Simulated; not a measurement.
# The energy per atom of ScS (Fm-3m)

A reference phase for chemical potentials: ScS (Fm-3m).

Method: plane-wave PAW DFT, PBEsol; relaxation of a reference phase for chemical potentials; PAW set soft_1.

## (1) The starting structure

It takes space group Fm-3m (No. 225, cubic). Conventional cell: a = 5.218 Å, b = 5.218 Å, c = 5.218 Å, α = 90.00°, β = 90.00°, γ = 90.00°. Nearest to Sc lie 6 S at 2.61 Å. Nearest to S lie 6 Sc at 2.61 Å. Farther neighbours and most contacts between anions are not listed.

## (2) Reference phase

Cell and atoms are relaxed together, until forces and stress fall under their thresholds.

Input file pbesol/input.yaml:

```yaml
crystal:
  lattice:
    - [0.0, 2.6087855, 2.6087855]
    - [2.6087855, 0.0, 2.6087855]
    - [2.6087855, 2.6087855, 0.0]
  atoms:
    - { symbol: Sc, position: [0.5, 0.5, 0.5] }
    - { symbol: S, position: [0.0, 0.0, 0.0] }
basis:
  ecutwfc: 420
  xc_grid: 2
hamiltonian:
  xc: pbesol
  pseudopotentials: { kind: paw, paw: { folder: soft_1 }, xc_functional: pbe }
kpoints:
  mp_grid: { grid: [13, 13, 13] }
scf:
  occupations: { method: fermi_dirac, width: 0.05 }
  max_iter: 150
output:
  forces: true
  stress: true
relax:
  f_tol: 0.01
  max_steps: 60
  cell: {}
checkpoint:
  write: "../pbesol.run"
  compress: false
  write_wavefunctions: false
  write_every: 100000
```

Launch:

```sh
> dft run input.yaml --threads 4 --pin off --max-ram 7536MiB --backend cpu --events-out ev --progress --plain --runs-dir out
```

Numbers of over 12 decimals in the logs are rounded to 6 here.

The program printed:

```text
[... repeated set-up lines and file paths are left out, and long positions are rounded to six places ...]
Engine: dft, aarch64-unknown-linux-gnu
Pseudopotentials: kind: paw
Pseudopotential: Sc, paw, valence charge 11, recommended cutoff 420 eV (normal), soft_1/Sc.paw
Pseudopotential: S, paw, valence charge 6, recommended cutoff 420 eV (normal), soft_1/S.paw
Functional definition: PBEsol
  exchange = pbesol_x
  correlation = pbesol_c
Crystal: 2 atoms, lattice volume = 35.510 Å³
Basis set: ecut = 420 eV, 725 PW (Γ), exchange–correlation on 50×50×50 points (8 copies of the dense FFT grid, shifted against one another)
Bands: 13, of which v1, the nominal top of the filled ones, is band 9 counted from 1 (8 counted from 0)
Symmetry: 48 space group operations
Space group: Fm-3m (ITA 225), of the structure as read, at distance tolerance 3.3e-5 Å
k-points: 84 of 2197
Non-local potential: Sc, projectors of the file, l = 0: 3, l = 1: 2, l = 2: 3, l = 3: 1
Non-local potential: S, projectors of the file, l = 0: 2, l = 1: 2, l = 2: 1
PAW form: soft (Blöchl's): semilocal exchange-correlation on the pseudo side does not see the compensation charge
PAW frozen core: Sc, regenerated for the run's functional, and the local potential with it (the file was generated under x = pbe(κ = 0.804, μ = 0.219515), c = pbe(β = 0.066725))
PAW frozen core: S, regenerated for the run's functional, and the local potential with it (the file was generated under x = pbe(κ = 0.804, μ = 0.219515), c = pbe(β = 0.066725))
PAW one-centre angular grid: Sc, 590 points (default); XC on 64 Gauss nodes
PAW one-centre angular grid: S, 110 points (default); XC on 64 Gauss nodes
Initial density: superposition of atomic densities (chi_scale 0.1, normalization cell, long waves kept (reshape's long-wave potential 0.00 eV rms))
Initial wavefunctions: pseudopotential atomic-orbital guess
Functional: x = pbesol(κ = 0.804, μ = 0.123457), c = pbesol(β = 0.046)
SCF iter   1: F=—  HF=-3000.369814 eV  |F-HF|=—  |Δ(HF+E_count)|=         —  Δρ=3.07e-2  dr2=4.13e-1  ethr=3.10e-3  ⟨swp⟩=6.0  Hψ=14733  notcnv=0  defer=5
automatic band count: the SCF goes on with 17 bands, as 13 were too few: the levels above may hold too much charge
preconditioner: auto → Kerker (q_TF=auto, 2.413 Å⁻¹)  [metal: Δε(μ)=0.016 eV  Ē_g=10.787 eV  σ=0.050 eV  W_gap=0.08  n_scr=14 (ndim 8)  ℏωp=18.7 eV  f_vac=0.000  D(μ)=1.31/eV (n_scr^D=14)]
SCF iter   2: F=—  HF=-3000.268425 eV  |F-HF|=—  |Δ(HF+E_count)|=   1.01e-1  Δρ=1.18e-2  dr2=4.11e-2  ethr=2.43e-3  ⟨swp⟩=2.0  Hψ=2600  notcnv=0  defer=167
SCF iter   3: F=—  HF=-3000.266314 eV  |F-HF|=—  |Δ(HF+E_count)|=   2.11e-3  Δρ=4.97e-3  dr2=6.29e-3  ethr=2.42e-4  ⟨swp⟩=2.2  Hψ=1917  notcnv=0  defer=167
SCF iter   4: F=—  HF=-3000.266853 eV  |F-HF|=—  |Δ(HF+E_count)|=   5.39e-4  Δρ=7.91e-4  dr2=2.60e-4  ethr=3.70e-5  ⟨swp⟩=2.0  Hψ=1928  notcnv=0  defer=167
SCF iter   5: F=—  HF=-3000.266864 eV  |F-HF|=—  |Δ(HF+E_count)|=   1.09e-5  Δρ=2.09e-4  dr2=1.55e-5  ethr=1.53e-6  ⟨swp⟩=1.9  Hψ=1501  notcnv=0  defer=167
SCF iter   6: F=—  HF=-3000.266859 eV  |F-HF|=—  |Δ(HF+E_count)|=   5.40e-6  Δρ=3.46e-5  dr2=5.13e-7  ethr=9.12e-8  ⟨swp⟩=2.7  Hψ=2008  notcnv=0  defer=167
SCF iter   7: F=-3000.266859 eV  HF=-3000.266859 eV  |F-HF|=1.60e-8  |Δ(HF+E_count)|=   2.60e-8  Δρ=9.12e-6  dr2=2.32e-8  ethr=5.88e-10  ⟨swp⟩=5.0  Hψ=4085  notcnv=0
SCF 1 converged in 7 iterations: F = -3000.266859 eV  dr2 = 2.32e-8
  greatest PAW one-centre occupation: 0.998 electrons in one spin orbital (limit 2), on the Sc atom at site 0 (counted from 0), in its partial waves of l = 0
relax step   1: F+E_penalty+E_count = -3000.26685858 eV  Δ(F+E_penalty+E_count) = +0.000e0 eV  max|allowed force component| = 8.559e-29 eV/Å  Δτ_max = 0.0000 Å  P = -4.112 GPa  Ω = 35.510 Å³  (7 SCF iters, dr2 threshold 1.00e-7 eV, accepted)
[... the SCF cycles and remarks between the steps are left out from here to the last step ...]
relax step   2: F+E_penalty+E_count = -3000.28540202 eV  Δ(F+E_penalty+E_count) = -1.854e-2 eV  max|allowed force component| = 3.155e-29 eV/Å  Δτ_max = 0.0000 Å  P = +0.716 GPa  Ω = 33.875 Å³  energy of the carried Pulay correction = +1.866e-4 eV  (6 SCF iters, dr2 threshold 2.00e-7 eV, accepted)
relax step   3: F+E_penalty+E_count = -3000.28585713 eV  Δ(F+E_penalty+E_count) = -4.551e-4 eV  max|allowed force component| = 1.187e-29 eV/Å  Δτ_max = 0.0000 Å  P = -0.048 GPa  Ω = 34.108 Å³  energy of the carried Pulay correction = +1.595e-4 eV  (6 SCF iters, dr2 threshold 2.00e-7 eV, accepted)
Initial wavefunctions: pseudopotential atomic-orbital guess (no wavefunctions were taken with the density)
iter 1 solved again at ethr=1.30e-6 eV; its pass at ethr=3.10e-3 eV (dr2=2.21e-4 eV) is discarded
SCF iter   1: F=—  HF=-3000.285703 eV  |F-HF|=—  |Δ(HF+E_count)|=         —  Δρ=2.61e-5  dr2=2.65e-8  ethr=1.30e-6  ⟨swp⟩=3.0  Hψ=11331  notcnv=0
eigensolver tolerance schedule: the retry pair's looser diagonalisation over-reported the residual by 8311.79 of it (diagonalisation noise at an unbounded share of the residual, at the tolerance the schedule requests for it); [...]
SCF iter   2: F=—  HF=-3000.285700 eV  |F-HF|=—  |Δ(HF+E_count)|=   3.45e-6  Δρ=1.31e-5  dr2=5.29e-9  ethr=1.56e-10  ⟨swp⟩=3.1  Hψ=2495  notcnv=0
SCF iter   3: F=—  HF=-3000.285700 eV  |F-HF|=—  |Δ(HF+E_count)|=   2.64e-8  Δρ=1.53e-6  dr2=4.43e-10  ethr=3.11e-11  ⟨swp⟩=2.0  Hψ=1826  notcnv=0
SCF iter   4: F=—  HF=-3000.285700 eV  |F-HF|=—  |Δ(HF+E_count)|=  1.11e-10  Δρ=3.09e-7  dr2=4.54e-11  ethr=2.61e-12  ⟨swp⟩=2.3  Hψ=1785  notcnv=0
iter 5 did not close the SCF: its close was put off for the readings that it lacked (scf_convergence_deferred on its scf_iter line)
SCF iter   5: F=-3000.285700 eV  HF=-3000.285700 eV  |F-HF|=5.46e-12  |Δ(HF+E_count)|=  8.64e-12  Δρ=1.27e-7  dr2=7.10e-12  ethr=1.00e-12  ⟨swp⟩=1.0  Hψ=1428  notcnv=0
iter 6 did not close the SCF: its close was put off for the readings that it lacked (scf_convergence_deferred on its scf_iter line)
SCF iter   6: F=-3000.285700 eV  HF=-3000.285700 eV  |F-HF|=4.55e-13  |Δ(HF+E_count)|=  1.82e-12  Δρ=2.27e-8  dr2=2.18e-13  ethr=1.00e-12  ⟨swp⟩=1.0  Hψ=1428  notcnv=0
iter 7 did not close the SCF: its close was put off for the readings that it lacked (scf_convergence_deferred on its scf_iter line)
SCF iter   7: F=-3000.285700 eV  HF=-3000.285700 eV  |F-HF|=4.55e-13  |Δ(HF+E_count)|=  9.09e-13  Δρ=3.74e-9  dr2=6.08e-15  ethr=1.00e-12  ⟨swp⟩=1.0  Hψ=1428  notcnv=0
iter 8 did not close the SCF: its close was put off for the readings that it lacked (scf_convergence_deferred on its scf_iter line)
SCF iter   8: F=-3000.285700 eV  HF=-3000.285700 eV  |F-HF|=0.00e0  |Δ(HF+E_count)|=  9.09e-13  Δρ=7.72e-10  dr2=2.07e-16  ethr=1.00e-12  ⟨swp⟩=1.0  Hψ=1428  notcnv=0
SCF iter   9: F=-3000.285700 eV  HF=-3000.285700 eV  |F-HF|=9.09e-13  |Δ(HF+E_count)|=  9.09e-13  Δρ=1.46e-10  dr2=9.58e-18  ethr=1.00e-12  ⟨swp⟩=2.1  Hψ=3492  notcnv=0
SCF 4 converged in 9 iterations: F = -3000.285700 eV  dr2 = 9.58e-18
relax step   4: F+E_penalty+E_count = -3000.28569977 eV  Δ(F+E_penalty+E_count) = +1.574e-4 eV  max|allowed force component| = 5.654e-30 eV/Å  Δτ_max = 0.0000 Å  P = -0.049 GPa  Ω = 34.108 Å³  stress off target by 4.91e-2 GPa  SCF on the basis re-selected at this cell (its energy is not comparable with the rows above)  (9 SCF iters)
basis re-selected at this cell: Δ(F+E_penalty+E_count) = +1.574e-4 eV, ΔP = -0.001 GPa vs the last step (what re-selecting the basis moved, of the pressure what is left beyond the Pulay correction that the steps carried, after the strain that the cell walked [...]
SCF converged after 9 iterations
Free energy (F): -3000.285700 eV
Harris-Foulkes:  -3000.285700 eV  (|F-HF|=9.09e-13)
Internal energy: -3000.276264 eV  (E = F + TS)
E sigma→0 (E₀):  -3000.280982 eV
Entropy (-TS):   -0.009436 eV (-4.718 meV/atom)
Fermi energy:    12.446444 eV
--- Per-component energies (eV) ---
  E_band       = -123.442750
  E_kinetic    = 318.807641
  E_local      = -860.981582  (includes V_loc(G=0)·N_el)
  E_nonlocal   = 177.262410
  E_hartree    = 307.613968
  E_xc         = -176.027048
  E_vxc        = -191.577338  (∫ρ·V_xc dr)
  E_paw        = -1559.244640  (= ΣΔE_a)
  E_vpaw       = -182.181852  (= ΣTr[D̂ρ^β])
  E_aug_tail   = 0.000036  (compensation charges beyond the density's cutoff)
  E_ewald      = -1207.898023
  E_core_change = 0.190975  (= ΣΔE_core)
  E_smearing   = -0.009436  (= −TS)
  E_closure    = 0.000000  (closes the sum)
  Σ components = -3000.285700   (vs F -3000.285700, Δ=0.00e0)
--- Forces (eV/Å), atoms counted from 1 ---
  atom   1  Sc     0.00000000     0.00000000    -0.00000000
  atom   2  S     -0.00000000     0.00000000    -0.00000000
  max |Σ_I F_I| component: 9.73e-30 eV/Å
--- Stress (GPa, compression-positive) ---
       -0.049134      -0.000000      -0.000000
       -0.000000      -0.049134      -0.000000
       -0.000000      -0.000000      -0.049134
  P = ⅓ Tr σ = -0.0491 GPa (-0.491 kbar)
--- Relaxed structure (3 steps of the walk, 3 accepted, 1 SCFs on fresh bases) ---
  F+E_penalty+E_count = -3000.28569977 eV   max|allowed force component| = 5.654e-30 eV/Å   (the final SCF, on the basis selected at the relaxed cell)
  cell:  # Å, volume = 34.1079 Å³
    - [0, 2.573999, 2.573999]
    - [2.573999, 0, 2.573999]
    - [2.573999, 2.573999, 0]
  atoms:
    - { symbol: Sc, position: [0.5, 0.5, 0.5] }
    - { symbol: S, position: [0, 0, 0] }
```

Wall time 3.7 s (4 threads of Arm Neoverse V1, shared host); peak memory 0.36 GiB.

This run has no spin polarisation although its electron count is odd.

Relaxation path:

```tsv
step	energy less that of the first step (eV)	largest force component (eV/Å)	pressure (GPa)	volume (Å³)
1	0.0000	0.0000	-4.11	35.51
2	-0.0185	0.0000	0.72	33.88
3	-0.0190	0.0000	-0.05	34.11
4*	-0.0188	0.0000	-0.05	34.11
```

Relaxation steps marked * repeat the geometry before them on a plane-wave basis chosen anew for their cell, so energy and pressure can jump there.

Forces are held to the 48 operations that the run works with; a distortion that breaks them can't arise in this run.

```tsv
conventional cell, symmetrised	before	after	change
a (Å)	5.218	5.148	-1.3 %
b (Å)	5.218	5.148	-1.3 %
c (Å)	5.218	5.148	-1.3 %
volume (Å³/atom)	17.75	17.05	-3.9 %
```

Final coordinates:

```
Sc S
1.0
     0.00000    2.57400    2.57400
     2.57400    0.00000    2.57400
     2.57400    2.57400    0.00000
Sc S
1 1
Direct
  0.50000 0.50000 0.50000
  0.00000 0.00000 0.00000
```

This step gave:

```
energy per atom on the program's zero : -1500.1405 eV
```

The relaxation ends with a pressure of -0.05 GPa.

## (3) Outcome

```
formation energy from Sc (hcp) and S (Pnnm) : -2.015 eV/atom
volume per atom, start and end              : 17.75 and 17.05 Å³
cell vectors at the end, lengths            : 3.640, 3.640, 3.640 Å
```

What this shows: The cell shrank by 3.9 % in volume. The energy per atom is on the program's own zero and has a meaning only in differences between runs alike.

[Logs are printed without paths, hosts, clocks, repeated set-up lines and the standing remarks that a program may print on its own settings, such as how far it seeks lower states.]

[Elemental Th, Pa, Ac and Ra were run at their measured lattice, without relaxation.]

[Hosts, paths, dates, database ids (printed as entryN), source tags and the programs' standing remarks are cut or masked in the printed files.]
